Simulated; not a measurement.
# Charge state +1 of Cd_i (6-fold void) in CdS (P6_3mc), part 2 of 2

Wanted: the geometry of Cd_i (6-fold void) at charge +1 in CdS (P6_3mc), and the states that it brings. We take a cell of 72 host atoms with 1 Cd put in.

Plane-wave PAW DFT, r2SCAN; relaxation and single points of a defect supercell at fixed charge in a uniform background.

So far: Set-up; Geometry, r2SCAN.

## Step 3: Single point on the relaxed structure

Level of this step: plane-wave PAW DFT, r2SCAN; single point of a charged defect supercell on the structure relaxed with r2SCAN; PAW set soft_1.

The relaxed structure is kept and the sampling changed to a 2×2×2 shifted mesh. This run also reports how far each state near the gap is spread, and the spin density at the nuclei.

The sampling is now a 2×2×2 shifted mesh.

The input, qp1_M1.point/input.yaml:

```yaml
crystal:
  checkpoint: "../qp1_M1.relax.run"
  host: checkpoint
total_charge: 1
basis:
  ecutwfc: 500
  xc_grid: 2
hamiltonian:
  xc: r2scan
  pseudopotentials: { kind: paw, paw: { folder: soft_1 } }
kpoints:
  mp_grid: { grid: [2, 2, 2], shift: [0.5, 0.5, 0.5] }
magnetization:
  spin_polarized: true
  initial_magnetization: 1
  spin_locking: { lock_magnetization: hard }
scf:
  occupations: { method: fermi_dirac, width: 0.01 }
  max_iter: 80
output:
  forces: true
  eigenvalues: true
  charged_corrections:
    epsilon: [6.29, 6.29, 6.38]
    static_epsilon: [9.82, 9.82, 10.49]
    defect_position: [0.666667, 0.666667, 0.09425]
  eigenstates: { localisation: true }
  populations: true
  efg: {}
checkpoint:
  read: "../qp1_M1.relax.run"
  write: "../qp1_M1.point.run"
  compress: false
  write_wavefunctions: false
  write_every: 100000
```

The run is started by

```console
> dft run input.yaml --threads 6 --pin off --max-ram 37683MiB --backend cuda --events-out ev --progress --plain --runs-dir out
```

Numbers of over 12 decimals in the logs are rounded to 6 here.

Log:

```text
[...]
crystal.checkpoint: the structure is that of <dir>, a `relax` run, at its step 5: its result, under r2scan at a charge of 1 e; 73 atoms read, 0 with a starting moment; crystal.structure_sha256 for this input is
Cd: output.efg is read without spin–orbit coupling, which moves field gradients at and beside such atoms by some per cent and up to a factor of two; PAW files take it under magnetization.noncollinear and magnetization.spin_orbit
[...]
concurrent solve slots: 4 of 6 are kept, ahead of what memory takes: no pass of the eigensolver takes more rounds on 4
[...]
GPU FFT provider: cuFFT
GPU libraries: cuBLAS 13.8.2, cuFFT 12.4.0, cuSOLVER 12.3.4
Crystal: 73 atoms, lattice volume = 1829.072 Å³
Basis set: ecut = 500 eV, 46549 PW (Γ), exchange–correlation on 192×192×200 points (8 copies of the dense FFT grid, shifted against one another)
Bands: 574, of which v1, the nominal top of the filled ones, is band 478 counted from 1 (477 counted from 0)
Symmetry: 1 space group operations
[...]
k-points: 4 of 8 (time reversal used)
[...]
Stability of the state it starts from, as read at its close in the collinear treatment: not read, because the mixer in use, unlike msr1, does not test its closes by its own steps (another_mixer); its run was given moments
Starting moments: Σ|m| = 1 μB on 73 of 73 sites; this step starts from the density that it was given
[...]
GPU buffer pool allocated for 921600 grid points (all kernels)
[...]
SCF iter  10: F=-338598.564481 eV  HF=-338598.564481 eV  |F-HF|=4.54e-8  |Δ(HF+E_count)|=   7.22e-9  Δρ=7.17e-7 (↑7.17e-7 ↓6.66e-7)  dr2=3.16e-8  dr2_τ=2.85e-10  dr2_m=8.01e-10  M=1.000 μB ∫|m|=1.122 μB  ethr=1.05e-11  ⟨swp⟩=8.6  Hψ=19164  notcnv=0
SCF 1 converged in 10 iterations: F = -338598.564481 eV  dr2 = 3.16e-8
[...]
this state was not tested for a lower state beside it, because the mixer in use, unlike msr1, does not test its closes by its own steps (another_mixer; see scf.mixing.algorithm and scf.lower_state_search)
SCF converged after 10 iterations
Magnetization: 1.0000 μB (478.0000 up, 477.0000 down)
Absolute magnetization: 1.1364 μB (∫|ρ↑−ρ↓|, with the PAW one-centre terms)
[...]
Per-site moments (μB) at R_I (Å): [(0.000168238, 1.046886), (0.000121557, 1.042500), (0.00114742, 1.045861), [... 70 left out ...]
Free energy (F): -338598.564481 eV
[...]
Internal energy: -338598.564481 eV  (E = F + TS)
E sigma→0 (E₀):  -338598.564481 eV
Fermi energy:    8.322056 (↑ 8.604508, ↓ 7.425411) eV
[...]
--- Forces (eV/Å), atoms counted from 1 ---
  atom   1  Cd    -0.02549645     0.01465272     0.01598121
  atom   2  Cd     0.02081440    -0.01233326     0.01646819
  [... 31 atoms left out ...]
  atom  34  Cd    -0.01086808    -0.03024317     0.00434954
  [... 1 atom left out ...]
  atom  36  S      0.07232261     0.02081912    -0.06079188
  [... 2 atoms left out ...]
  atom  39  S     -0.01336580     0.05340489     0.02801921
  [... 7 atoms left out ...]
  atom  47  S      0.01560787    -0.01194176     0.01342353
  [... 10 atoms left out ...]
  atom  58  Cd     0.03841069    -0.01888593    -0.00093125
  [... 1 atom left out ...]
  atom  60  S     -0.03451352     0.01896524    -0.05084575
  [... 5 atoms left out ...]
  atom  66  Cd     0.02359805     0.01963080     0.00944701
  [... 1 atom left out ...]
  atom  68  S      0.01768876    -0.08777239    -0.06765728
  [... 2 atoms left out ...]
  atom  71  S     -0.05090145    -0.01453385     0.02852397
  [... 1 atom left out ...]
  atom  73  Cd     0.00165964    -0.00213787     0.02288542
  max |Σ_I F_I| component: 1.51e-2 eV/Å
--- PAW observables at the nuclei: V_zz in 10²¹ V/m², potentials from the cell's mean, atoms counted from 1 ---
  [... 66 lines on atoms farther from the defect left out ...]
  atom  34  Cd V_zz =    -8.279619   η = 0.8349   by run symmetry: allowed
            electrostatic potential = -7704.037808 V   contact ρ = 1092709.861710 e/Å³   contact ρ_s (e/Å³): all electrons +0.161936, valence +0.175104
  [... 2 lines on atoms farther from the defect left out ...]
  atom  36  S  V_zz =    +3.162831   η = 0.0549   by run symmetry: allowed
[...]
atom  39  S  V_zz =    -1.219987   η = 0.6474   by run symmetry: allowed
[...]
atom  47  S  V_zz =    -1.260524   η = 0.6277   by run symmetry: allowed
[...]
atom  58  Cd V_zz =    -8.135110   η = 0.9078   by run symmetry: allowed
[...]
atom  60  S  V_zz =    +3.149709   η = 0.0723   by run symmetry: allowed
[...]
atom  66  Cd V_zz =    -8.400672   η = 0.8270   by run symmetry: allowed
[...]
atom  68  S  V_zz =    +3.203846   η = 0.0437   by run symmetry: allowed
[...]
atom  71  S  V_zz =    -1.235050   η = 0.6160   by run symmetry: allowed
[...]
atom  73  Cd V_zz =    +2.808960   η = 0.0377   by run symmetry: allowed
[...]
F Makov-Payne    = n/a  (the rows are of the electrons' constant alone; dft place-levels tells what screens the charge)
[...]
--- Band table (eV; the first three rows and the last of 8) ---
[...]
[... further k-points left out ...]
--- Löwdin populations: 73 sites ---
  site symbol       q [e]    m [muB]
     0     Cd     18.6974     0.0005
     1     Cd     18.6943     0.0004
  [... 31 atoms left out ...]
    33     Cd     18.7302     0.0063
  [... 1 atom left out ...]
    35      S      7.1187     0.0593
  [... 2 atoms left out ...]
    38      S      7.1029     0.0398
  [... 7 atoms left out ...]
    46      S      7.1026     0.0403
  [... 10 atoms left out ...]
    57     Cd     18.7300     0.0064
  [... 1 atom left out ...]
    59      S      7.1175     0.0591
  [... 5 atoms left out ...]
    65     Cd     18.7303     0.0061
  [... 1 atom left out ...]
    67      S      7.1190     0.0594
  [... 2 atoms left out ...]
    70      S      7.1031     0.0400
  [... 1 atom left out ...]
    72     Cd     19.1105     0.4027
  spilling = 0.007061 (of n_electrons = 955.000000)
```

Wall time 48 s (1 × NVIDIA H100 80GB HBM3 with 6 threads of AMD EPYC 7R13 (Zen 3), shared host); peak memory 6.1 GiB; 3.6 min of CPU time.

Under r2SCAN at a 2×2×2 shifted mesh the largest force component on this structure is 0.09 eV/Å.

States next to the filling edge at the first k-point, on the run's own zero (eigenstates.tsv). The participation number counts the atoms that a state is spread over, of 73; bands count from 0.

| spin | band | energy (eV) | occupation | participation | largest share on | share |
| --- | --- | --- | --- | --- | --- | --- |
| down | 471 | 6.086 | 1.00 | 42.7 | S72 | 0.04 |
| down | 472 | 6.117 | 1.00 | 43.4 | S48 | 0.05 |
| down | 473 | 6.128 | 1.00 | 46.9 | S64 | 0.04 |
| down | 474 | 6.141 | 1.00 | 43.4 | S16 | 0.04 |
| down | 475 | 6.284 | 1.00 | 48.2 | S7 | 0.03 |
| down | 476 | 6.332 | 1.00 | 45.0 | S8 | 0.04 |
| down | 477 | 8.641 | 0.00 | 9.9 | Cd73 | 0.28 |
| down | 478 | 9.347 | 0.00 | 63.5 | Cd73 | 0.05 |
| down | 479 | 9.776 | 0.00 | 58.3 | Cd57 | 0.04 |
| down | 480 | 9.852 | 0.00 | 56.8 | Cd33 | 0.04 |
| down | 481 | 10.049 | 0.00 | 54.5 | Cd65 | 0.04 |
| up | 472 | 6.110 | 1.00 | 43.5 | S48 | 0.05 |
| up | 473 | 6.119 | 1.00 | 46.1 | S64 | 0.04 |
| up | 474 | 6.133 | 1.00 | 42.9 | S16 | 0.04 |
| up | 475 | 6.275 | 1.00 | 47.5 | S7 | 0.04 |
| up | 476 | 6.325 | 1.00 | 44.2 | S8 | 0.04 |
| up | 477 | 8.244 | 1.00 | 8.2 | Cd73 | 0.31 |
| up | 478 | 9.302 | 0.00 | 69.3 | Cd73 | 0.03 |
| up | 479 | 9.743 | 0.00 | 55.0 | Cd57 | 0.05 |
| up | 480 | 9.824 | 0.00 | 56.6 | Cd33 | 0.04 |
| up | 481 | 10.011 | 0.00 | 49.3 | Cd65 | 0.04 |
| up | 482 | 10.169 | 0.00 | 37.7 | Cd34 | 0.09 |

Under r2SCAN at the first k-point of a 2×2×2 shifted mesh, the highest filled state is spin up, spread over 8 of 73 atoms, and the lowest empty one, 0.40 eV above it, is spin down, spread over 10 of 73 atoms.

Valence electrons by atom (Löwdin), nearest atoms first, with the excess over far atoms of the same element, which can also hold differences between inequivalent host sites (the log counts sites from 0):

| atom | distance from the centre (Å) | electrons | excess |
| --- | --- | --- | --- |
| Cd73 | 0.09 | 19.110 | 0.414 |
| S60 | 2.75 | 7.117 | 0.011 |
| S36 | 2.75 | 7.119 | 0.012 |
| S68 | 2.76 | 7.119 | 0.012 |
| Cd58 | 2.89 | 18.730 | 0.033 |
| Cd34 | 2.89 | 18.730 | 0.033 |
| Cd66 | 2.90 | 18.730 | 0.033 |
| S71 | 3.23 | 7.103 | -0.004 |

The largest moments in the atoms' spheres: Cd73 0.18, S60 0.05, S36 0.05, S68 0.05, S47 0.04, S71 0.04 μB.

Isotropic hyperfine couplings from the contact spin densities (Fermi contact term with core polarisation, no dipolar part), the largest:

| atom | isotope | distance from the centre (Å) | contact spin density (e/Å³) | A (MHz) |
| --- | --- | --- | --- | --- |
| Cd73 | 111Cd | 0.09 | 49.3 | -6955.7 |
| Cd57 | 111Cd | 5.32 | 2.38 | -335.2 |
| Cd9 | 111Cd | 5.32 | 2.33 | -329.4 |
| Cd49 | 111Cd | 5.32 | 2.33 | -329.0 |
| Cd69 | 111Cd | 5.29 | 0.564 | -79.6 |
| Cd45 | 111Cd | 5.28 | 0.560 | -79.0 |
| Cd37 | 111Cd | 5.29 | 0.554 | -78.2 |
| S60 | 33S | 2.75 | 1.31 | 66.9 |
| S36 | 33S | 2.75 | 1.30 | 66.3 |
| S68 | 33S | 2.76 | 1.30 | 66.0 |

From the caveats of place-levels on the r2SCAN run of this state at a 2×2×2 shifted mesh, each cut to its opening words:

- charge +1 (1 μB): it parts from the run at its places by a charge that spreads by about 2.2 Å along one vector (1.9 Å or more is wide), by the spins about the atoms, where the [...]
- charge +1 (1 μB): its displacements don't fall off away from the defect: farther atoms stand 0.012 Å off the host's places
- charge +1 (1 μB): flagged: stability check not made

## Step 4: Summary of results

| Item | Value |
| --- | --- |
| charge | +1 |
| total moment | 1.00 μB, locked in the input |
| energy gained in the first finished relaxation of this state as set up | 1.05 eV, from the start as set up |
| largest displacement from the places given at the start | 0.18 Å |
| neighbours of Cd73 | S 2.71, S 2.71, S 2.71, Cd 2.93, Cd 2.93, Cd 2.93 Å |
| correction by place-levels, image charge and alignment (r2SCAN) | 0.37 eV |
| highest filled state at the first k-point | spin up, spread over 8 of 73 atoms |
| lowest empty state at the first k-point | 0.40 eV above it, spin down, spread over 10 of 73 atoms |
| largest contact hyperfine coupling | -6956 MHz (111Cd, Cd73) |

**Reading.** At charge +1 the cell relaxes by 1.05 eV from its start (a figure that depends in part on that start) in its first finished relaxation; after the last one (r2SCAN) atoms stand up to 0.18 Å from the places given at the start; at the first k-point the highest filled state is spread over 8 of 73 atoms and the lowest empty one lies 0.40 eV above it. place-levels (r2SCAN) holds charge +1 at 1 μB, and puts (+2/+1) at 1.46 eV and (+1/0) at 1.70 eV (no change of the lowest state) above the valence top, with a gap of 1.63 eV. The energy fell by 1.053 eV from the randomly displaced start; against the sites as typed, Cd66 ends farthest off, by 0.18 Å, once the mean shift is taken out. Against a neutral run at the same places, place-levels reads the difference in charge as wide (2.18 Å where it is widest against the cell, wide from 1.87 Å); the carrier so read can be that of either run. Limits: r2SCAN makes the gap too small and tends to spread out bound carriers; spin–orbit coupling, which can matter with heavy atoms, is left out.

[Logs are printed without paths, hosts, clocks, repeated set-up lines and the standing remarks that a program may print on its own settings, such as how far it seeks lower states.]

[Hosts, paths, dates, database ids (printed as entryN), source tags and the programs' standing remarks are cut or masked in the printed files.]

[A defect's name tells the site on which it was built; relaxed atoms can leave that site.]

[For some hosts the program warned that the k-mesh of the response run may be too coarse for force constants and the static dielectric constant; such warnings are not shown here.]
